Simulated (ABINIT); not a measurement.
# InP (F-43m): G0W0 with and without spin-orbit coupling

Wanted: the effect of spin-orbit coupling on the quasiparticle gap of InP (F-43m).

Method: PBE and many-body steps on it, plane waves, in ABINIT 10.8.3.

The database entry behind the starting cell differs from later determinations by our own check (0.1 to 0.3 % short, probably kX units), so it need not match the best structure at ambient conditions.

## (1) Starting point

The structure is cubic, space group F-43m (No. 216). Conventional cell: a = 5.861 Å, b = 5.861 Å, c = 5.861 Å, α = 90.00°, β = 90.00°, γ = 90.00°. Nearest to In lie 4 P at 2.54 Å. Nearest to P lie 4 In at 2.54 Å. Farther neighbours are not listed.

The cell and positions come from the Crystallography Open Database and are kept as given unless a step says otherwise.

## (2) Empty states on the mesh, 4×4×4 mesh, 37 bands

This step: ABINIT 10.8.3; DFT, PBE, plane waves, norm-conserving pseudopotentials.

The sums over transitions need many empty states on a uniform mesh; this step solves for them.

run.abi

```
acell 3*1.0 Angstrom
rprim 
  -0.000000000000 2.930500000000 2.930500000000
  2.930500000000 -0.000000000000 2.930500000000
  2.930500000000 2.930500000000 -0.000000000000
ntypat 2
znucl 49 15
natom 2
typat 1 2
xred 
  0.000000000000 0.000000000000 0.000000000000
  0.250000000000 0.250000000000 0.250000000000
pp_dirpath "pseudos"
pseudos "In.upf, P.upf"
ecut 31
ngkpt 4 4 4
nshiftk 1
shiftk 0 0 0
kptopt 1
chksymbreak 0
iscf -2
irdden 1
istwfk *1
nband 37
nbdbuf 4
tolwfr 1e-09
nstep 60
prtvol 0
indata_prefix "in"
outdata_prefix "out"
tmpdata_prefix "tmp"
```

The run is started by

```
$ OMP_NUM_THREADS=1 mpirun -n 4 abinit run.abi > log
```

Numbers of over 12 decimals in the logs are rounded to 6 here.

Output:

```text
.Version 10.8.3 of ABINIT. v10.8.2 released Aug 2026.

 Symmetries : space group F-4 3 m (#216); Bravais cF (face-center cubic)
[... echo of the input left out ...]
== DATASET  1 ==================================================================
-   mpi_nproc: 4, omp_nthreads: 1 (-1 if OMP is not activated)

--- !DatasetInfo
iteration_state: {dtset: 1, }
dimensions: {natom: 2, nkpt: 8, mband: 37, nsppol: 1, nspinor: 1, nspden: 1, mpw: 2826, }
cutoff_energies: {ecut:  31.0, pawecutdg:  -1.0, }
[...]
0.57734    0.57734    0.57734    0.67626    0.96075    0.96075    0.96075    1.05086
   1.05086    1.05086    1.07230    1.07230    1.07263    1.07263    1.07263    1.20216
   1.38624    1.40841    1.40841    1.44822    1.44848
 prteigrs : prtvol=0 or 1, do not print more k-points.

== END DATASET(S) ==============================================================
================================================================================

 -outvars: echo values of variables after computation  --------
            nband          37
             nkpt           8
          spgroup         216
 [... the other variables as echoed above ...]

 Calculation completed.
```

Wall time 7.3 s (4 MPI ranks of Arm Neoverse V2, shared host); peak memory 0.26 GiB; 29 s of CPU time.

This step gave:

| Item | Value |
| --- | --- |
| gap | 0.7094 eV |
| k of the valence top | 0, 0, 0 |
| k of the conduction bottom | 0, 0, 0 |
| least direct gap | 0.7094 eV |
| k points computed | 8 |
| lowest point of the top converged band, above the valence top | 27.51 eV |

On this mesh the gap is 0.709 eV.

The density comes from a self-consistent run that is not shown.

## (3) Screening, 4×4×4 mesh, 33 bands, screening to 98 eV

The RPA dielectric matrix is built and inverted for each q.

This step: RPA screening on PBE, plane waves, norm-conserving pseudopotentials.

Changes to run.abi since step 2:

```diff
@@ -20,10 +20,11 @@
 chksymbreak 0
-iscf -2
-irdden 1
 istwfk *1
-nband 37
-nbdbuf 4
-tolwfr 1e-09
-nstep 60
-prtvol 0
+occopt 1
+irdwfk 1
+optdriver 3
+nband 33
+ecuteps 3.6
+inclvkb 0
+awtr 1
+symchi 1
 indata_prefix "in"
```

Output:

```text
.Version 10.8.3 of ABINIT. v10.8.2 released Aug 2026.

 Symmetries : space group F-4 3 m (#216); Bravais cF (face-center cubic)
[... echo of the input left out ...]
== DATASET  1 ==================================================================
-   mpi_nproc: 4, omp_nthreads: 1 (-1 if OMP is not activated)

--- !DatasetInfo
iteration_state: {dtset: 1, }
dimensions: {natom: 2, nkpt: 8, mband: 33, nsppol: 1, nspinor: 1, nspden: 1, mpw: 2826, }
cutoff_energies: {ecut:  31.0, pawecutdg:  -1.0, }
electrons: {nelect:   1.80000000E+01, charge:   0.00000000E+00, occopt:   1.00000000E+00, tsmear:   1.00000000E-02, }

 SCREENING: Calculation of the susceptibility and dielectric matrices

 Based on a program developped by R.W. Godby, V. Olevano, G. Onida, and L. Reining.
 Incorporated in ABINIT by V. Olevano, G.-M. Rignanese, and M. Torrent.
.Using double precision arithmetic ; gwpc =  8

[... cell and pseudopotentials left out ...]
--------------------------------------------------------------------------------

 ==== K-mesh for the wavefunctions ====
 Number of points in the irreducible wedge :     8
[... list of points left out ...]
 Together with 24 symmetry operations and time-reversal symmetry
 yields    64 points in the full Brillouin Zone.

 ==== Q-mesh for the screening function ====
 Number of points in the irreducible wedge :     8
[... list of points left out ...]
 Together with 24 symmetry operations and time-reversal symmetry
 yields    64 points in the full Brillouin Zone.

 setmesh: FFT mesh size selected  =    25x   25x   25
          total number of points  =        15625

 vcoul_init : cutoff-mode = AUXILIARY_FUNCTION
 q-points for optical limit:   1
     1)      0.000010    0.000020    0.000030

- screening: taking advantage of time-reversal symmetry
- Maximum band index for partially occupied states nbvw = 9
- Remaining bands to be divided among processors   nbcw = 24
- Number of bands treated by each node ~6

 Number of electrons calculated from density =   18.0000; Expected =   18.0000
 average of density, n =  0.052993
 r_s =    1.6516
 omega_plasma =   22.2058 [eV]

 calculating chi0 at frequencies [eV] :
  1    0.000000E+00    0.000000E+00
  2    0.000000E+00    2.220578E+01

--------------------------------------------------------------------------------
  q-point number  1        q = ( 0.000000, 0.000000, 0.000000) [r.l.u.]
--------------------------------------------------------------------------------
[... chi0 elements left out ...]
 For q-point:  0.000010 0.000020 0.000030
  dielectric constant =  42.1509
  dielectric constant without local fields =  44.7956

  Average fulfillment of the sum rule on Im[epsilon] for q-point    1 :     36.75  [%]
[... wings left out ...]
  q-point number  2        q = ( 0.250000, 0.000000, 0.000000) [r.l.u.]
--------------------------------------------------------------------------------
[... chi0 elements left out ...]
  Average fulfillment of the sum rule on Im[epsilon] for q-point    2 :     57.38  [%]

 [... 6 further q-points ...]
```

Elapsed: 3.6 s, on 4 MPI ranks; peak memory 0.4 GiB.

Numbers from this step:

```
ε∞ with local fields, on this mesh, along the program's q direction : 42.15
the same without local fields                                       : 44.80
plasma frequency                                                    : 22.21 eV
plane waves in the screening matrix                                 : 113
```

Local fields lower ε∞ by 6 %. On a Γ-centred mesh this coarse the value itself is usually too large, while a short band sum pulls it down.

## (4) Scalar-relativistic

The self-energy is evaluated for the states that the input lists, and the levels follow from it, in one-shot runs by the linearised quasiparticle equation.

This step: G0W0 on PBE, plane waves, norm-conserving pseudopotentials.

Changes to run.abi since step 3:

```diff
@@ -23,8 +23,15 @@
 irdwfk 1
-optdriver 3
+optdriver 4
 nband 33
+gwcalctyp 0
+ecutsigx 31
+symsigma 1
+nkptgw 1
+kptgw 
+  0.0000000000 0.0000000000 0.0000000000
+bdgw 
+  7 13
 ecuteps 3.6
-inclvkb 0
-awtr 1
-symchi 1
+irdscr 1
+ppmodel 1
 indata_prefix "in"
```

Output:

```text
.Version 10.8.3 of ABINIT. v10.8.2 released Aug 2026.

 Symmetries : space group F-4 3 m (#216); Bravais cF (face-center cubic)
[... echo of the input left out ...]
== DATASET  1 ==================================================================
-   mpi_nproc: 4, omp_nthreads: 1 (-1 if OMP is not activated)

--- !DatasetInfo
iteration_state: {dtset: 1, }
dimensions: {natom: 2, nkpt: 8, mband: 33, nsppol: 1, nspinor: 1, nspden: 1, mpw: 2826, }
cutoff_energies: {ecut:  31.0, pawecutdg:  -1.0, }
electrons: {nelect:   1.80000000E+01, charge:   0.00000000E+00, occopt:   1.00000000E+00, tsmear:   1.00000000E-02, }

 SIGMA: Calculation of the GW corrections

 Based on a program developped by R.W. Godby, V. Olevano, G. Onida, and L. Reining.
 Incorporated in ABINIT by V. Olevano, G.-M. Rignanese, and M. Torrent.
.Using double precision arithmetic ; gwpc =  8

[... cell and pseudopotentials left out ...]
--------------------------------------------------------------------------------

 ==== K-mesh for the wavefunctions ====
 Number of points in the irreducible wedge :     8
[... list of points left out ...]
 Together with 24 symmetry operations and time-reversal symmetry
 yields    64 points in the full Brillouin Zone.

 ==== Q-mesh for screening function ====
 Number of points in the irreducible wedge :     8
[... list of points left out ...]
 Together with 24 symmetry operations and time-reversal symmetry
 yields    64 points in the full Brillouin Zone.

 vcoul_init : cutoff-mode = AUXILIARY_FUNCTION
 q-points for optical limit:   1
     1)      0.000010    0.000020    0.000030
 setmesh: FFT mesh size selected  =    40x   40x   40
          total number of points  =        64000

 Number of electrons calculated from density =   18.0000; Expected =   18.0000
 average of density, n =  0.052993
 r_s =    1.6516
 omega_plasma =   22.2058 [eV]

 === KS Band Gaps ===
  >>>> For spin  1
   Minimum direct gap =   0.7094 [eV], located at k-point      :   0.0000  0.0000  0.0000
   Fundamental gap    =   0.7094 [eV], Top of valence bands at :   0.0000  0.0000  0.0000
                                       Bottom of conduction at :   0.0000  0.0000  0.0000
 SIGMA fundamental parameters:
 PLASMON POLE MODEL  1
 number of plane-waves for SigmaX                 2741
 number of plane-waves for SigmaC and W            113
 number of plane-waves for wavefunctions          2741
 number of bands                                    33
 number of independent spin polarizations            1
 number of spinorial components                      1
 number of k-points in IBZ                           8
 number of q-points in IBZ                           8
 number of symmetry operations                      24
 number of k-points in BZ                           64
 number of q-points in BZ                           64
 number of frequencies for dSigma/dE                 9
 frequency step for dSigma/dE [eV]                0.25
 number of omega for Sigma on real axis              0
 max omega for Sigma on real axis  [eV]           0.00
 zcut for avoiding poles [eV]                     0.10

 EPSILON^-1 parameters (SCR file):
 dimension of the eps^-1 matrix on file            113
 dimension of the eps^-1 matrix used               113
 number of plane-waves for wavefunctions          2741
 number of bands                                    33
 number of q-points in IBZ                           8
 number of frequencies                               2
 number of real frequencies                          1
 number of imag frequencies                          1

 matrix elements of self-energy operator (all in [eV])

 Perturbative Calculation

--- !SelfEnergy_ee
iteration_state: {dtset: 1, }
kpoint     : [   0.000,    0.000,    0.000, ]
spin       : 1
KS_gap     :    0.709
QP_gap     :    1.033
Delta_QP_KS:    0.323
data: !SigmaeeData |
     Band     E0 <VxcDFT>   SigX SigC(E0)      Z dSigC/dE  Sig(E)    E-E0       E
        7   4.474 -12.528 -14.199   1.918   0.770  -0.298 -12.338   0.190   4.664
        8   4.474 -12.528 -14.199   1.918   0.770  -0.298 -12.338   0.190   4.664
        9   4.474 -12.528 -14.199   1.918   0.770  -0.298 -12.338   0.190   4.664
       10   5.183 -11.291  -7.493  -3.144   0.786  -0.273 -10.777   0.514   5.697
       11   8.562 -10.216  -6.368  -3.373   0.791  -0.264  -9.840   0.376   8.938
       12   8.562 -10.216  -6.368  -3.373   0.791  -0.264  -9.840   0.376   8.938
       13   8.562 -10.216  -6.368  -3.373   0.791  -0.264  -9.840   0.376   8.938

== END DATASET(S) ==============================================================
================================================================================

 -outvars: echo values of variables after computation  --------
           etotal      0.0000000000E+00
            nband          33
             nkpt           8
          spgroup         216
 [... the other variables as echoed above ...]

 Calculation completed.
```

Wall time 2.5 s (4 MPI ranks); peak memory 0.14 GiB.

This step gave:

```
G0W0 gap on the points computed              : 1.033 eV
starting gap on the mesh                     : 0.7094 eV
k of the valence top                         : 0, 0, 0
k of the conduction bottom                   : 0, 0, 0
Z at the valence top                         : 0.77
Z at the conduction bottom                   : 0.786
least direct G0W0 gap on the computed points : 1.033 eV
```

The gap on the mesh goes from 0.71 eV to 1.03 eV, a correction of +0.32 eV.

## (5) Empty states on the mesh, 4×4×4 mesh, 72 bands

This step: DFT, PBE with spin-orbit coupling, plane waves, norm-conserving pseudopotentials.

Changes to run.abi since step 4:

```diff
@@ -15,2 +15,3 @@
 ecut 31
+nspinor 2
 ngkpt 4 4 4
@@ -20,18 +21,10 @@
 chksymbreak 0
+iscf -2
+irdden 1
 istwfk *1
-occopt 1
-irdwfk 1
-optdriver 4
-nband 33
-gwcalctyp 0
-ecutsigx 31
-symsigma 1
-nkptgw 1
-kptgw 
-  0.0000000000 0.0000000000 0.0000000000
-bdgw 
-  7 13
-ecuteps 3.6
-irdscr 1
-ppmodel 1
+nband 72
+nbdbuf 6
+tolwfr 1e-09
+nstep 60
+prtvol 0
 indata_prefix "in"
```

Output:

```text
.Version 10.8.3 of ABINIT. v10.8.2 released Aug 2026.

 Symmetries : space group F-4 3 m (#216); Bravais cF (face-center cubic)
[... echo of the input left out ...]
== DATASET  1 ==================================================================
-   mpi_nproc: 4, omp_nthreads: 1 (-1 if OMP is not activated)

--- !DatasetInfo
iteration_state: {dtset: 1, }
dimensions: {natom: 2, nkpt: 8, mband: 72, nsppol: 1, nspinor: 2, nspden: 1, mpw: 2826, }
cutoff_energies: {ecut:  31.0, pawecutdg:  -1.0, }
[...]
1.07262    1.07262    1.07262    1.07262    1.07262    1.07262    1.19879    1.19879
   1.38646    1.38646    1.40847    1.40847    1.40847    1.40847    1.44677    1.44784
 prteigrs : prtvol=0 or 1, do not print more k-points.

== END DATASET(S) ==============================================================
================================================================================

 -outvars: echo values of variables after computation  --------
            nband          72
             nkpt           8
          spgroup         216
 [... the other variables as echoed above ...]

 Calculation completed.
```

Run time: 38 s. Hardware: 4 MPI ranks; peak memory 0.32 GiB.

This step gave:

```
gap                                                           : 0.6819 eV
k of the valence top                                          : 0, 0, 0
k of the conduction bottom                                    : 0, 0, 0
least direct gap                                              : 0.6819 eV
k points computed                                             : 8
lowest point of the top converged band, above the valence top : 27.48 eV
```

On this mesh the gap is 0.682 eV.

The density comes from a self-consistent run that is not shown, made with spin-orbit coupling and fully relativistic files.

## (6) Screening, 4×4×4 mesh, 66 bands, screening to 98 eV

This step: RPA screening on PBE with spin-orbit coupling, plane waves, norm-conserving pseudopotentials.

Changes to run.abi since step 5:

```diff
@@ -21,10 +21,11 @@
 chksymbreak 0
-iscf -2
-irdden 1
 istwfk *1
-nband 72
-nbdbuf 6
-tolwfr 1e-09
-nstep 60
-prtvol 0
+occopt 1
+irdwfk 1
+optdriver 3
+nband 66
+ecuteps 3.6
+inclvkb 0
+awtr 1
+symchi 1
 indata_prefix "in"
```

Output:

```text
.Version 10.8.3 of ABINIT. v10.8.2 released Aug 2026.

 Symmetries : space group F-4 3 m (#216); Bravais cF (face-center cubic)
[... echo of the input left out ...]
== DATASET  1 ==================================================================
-   mpi_nproc: 4, omp_nthreads: 1 (-1 if OMP is not activated)

--- !DatasetInfo
iteration_state: {dtset: 1, }
dimensions: {natom: 2, nkpt: 8, mband: 66, nsppol: 1, nspinor: 2, nspden: 1, mpw: 2826, }
cutoff_energies: {ecut:  31.0, pawecutdg:  -1.0, }
electrons: {nelect:   1.80000000E+01, charge:   0.00000000E+00, occopt:   1.00000000E+00, tsmear:   1.00000000E-02, }

 SCREENING: Calculation of the susceptibility and dielectric matrices

 Based on a program developped by R.W. Godby, V. Olevano, G. Onida, and L. Reining.
 Incorporated in ABINIT by V. Olevano, G.-M. Rignanese, and M. Torrent.
.Using double precision arithmetic ; gwpc =  8

[... cell and pseudopotentials left out ...]
--------------------------------------------------------------------------------

 ==== K-mesh for the wavefunctions ====
 Number of points in the irreducible wedge :     8
[... list of points left out ...]
 Together with 24 symmetry operations and time-reversal symmetry
 yields    64 points in the full Brillouin Zone.

 ==== Q-mesh for the screening function ====
 Number of points in the irreducible wedge :     8
[... list of points left out ...]
 Together with 24 symmetry operations and time-reversal symmetry
 yields    64 points in the full Brillouin Zone.

 setmesh: FFT mesh size selected  =    25x   25x   25
          total number of points  =        15625

 vcoul_init : cutoff-mode = AUXILIARY_FUNCTION
 q-points for optical limit:   1
     1)      0.000010    0.000020    0.000030

- screening: taking advantage of time-reversal symmetry
- Maximum band index for partially occupied states nbvw = 18
- Remaining bands to be divided among processors   nbcw = 48
- Number of bands treated by each node ~12

 Number of electrons calculated from density =   18.0000; Expected =   18.0000
 average of density, n =  0.052993
 r_s =    1.6516
 omega_plasma =   22.2058 [eV]

 calculating chi0 at frequencies [eV] :
  1    0.000000E+00    0.000000E+00
  2    0.000000E+00    2.220578E+01

--------------------------------------------------------------------------------
  q-point number  1        q = ( 0.000000, 0.000000, 0.000000) [r.l.u.]
--------------------------------------------------------------------------------
[... chi0 elements left out ...]
 For q-point:  0.000010 0.000020 0.000030
  dielectric constant =  42.0919
  dielectric constant without local fields =  44.7213

  Average fulfillment of the sum rule on Im[epsilon] for q-point    1 :     36.76  [%]
[... wings left out ...]
  q-point number  2        q = ( 0.250000, 0.000000, 0.000000) [r.l.u.]
--------------------------------------------------------------------------------
[... chi0 elements left out ...]
  Average fulfillment of the sum rule on Im[epsilon] for q-point    2 :     57.46  [%]

 [... 6 further q-points ...]
```

The job ended after 21 s (4 MPI ranks; peak memory 0.81 GiB; 83 s of CPU time).

Numbers from this step:

| Property | Result |
| --- | --- |
| ε∞ with local fields, on this mesh, along the program's q direction | 42.09 |
| the same without local fields | 44.72 |
| plasma frequency | 22.21 eV |
| plane waves in the screening matrix | 113 |

(Part 1 of 2 ends here.)

[Paths, hosts, dates, memory and timing lines, banners, echoed tables and standing remarks are left out of the program output.]

[Logs are printed without paths, hosts, clocks, repeated set-up lines and the standing remarks that a program may print on its own settings, such as how far it seeks lower states.]

[Runs of the session that timed out or met a known fault of the program may be left out.]

[Hosts, paths, dates, database ids (printed as entryN), source tags and the programs' standing remarks are cut or masked in the printed files.]

[G0W0 gaps are taken among the corrected bands and points alone; a level outside them can change the order at an edge.]

[Where the unnamed code stands beside ABINIT at settings called matched, ABINIT's density can come from a denser mesh and the files from another edition; pairs whose starting gaps differed by over 0.03 eV were left out, so agreement reads better than it is.]
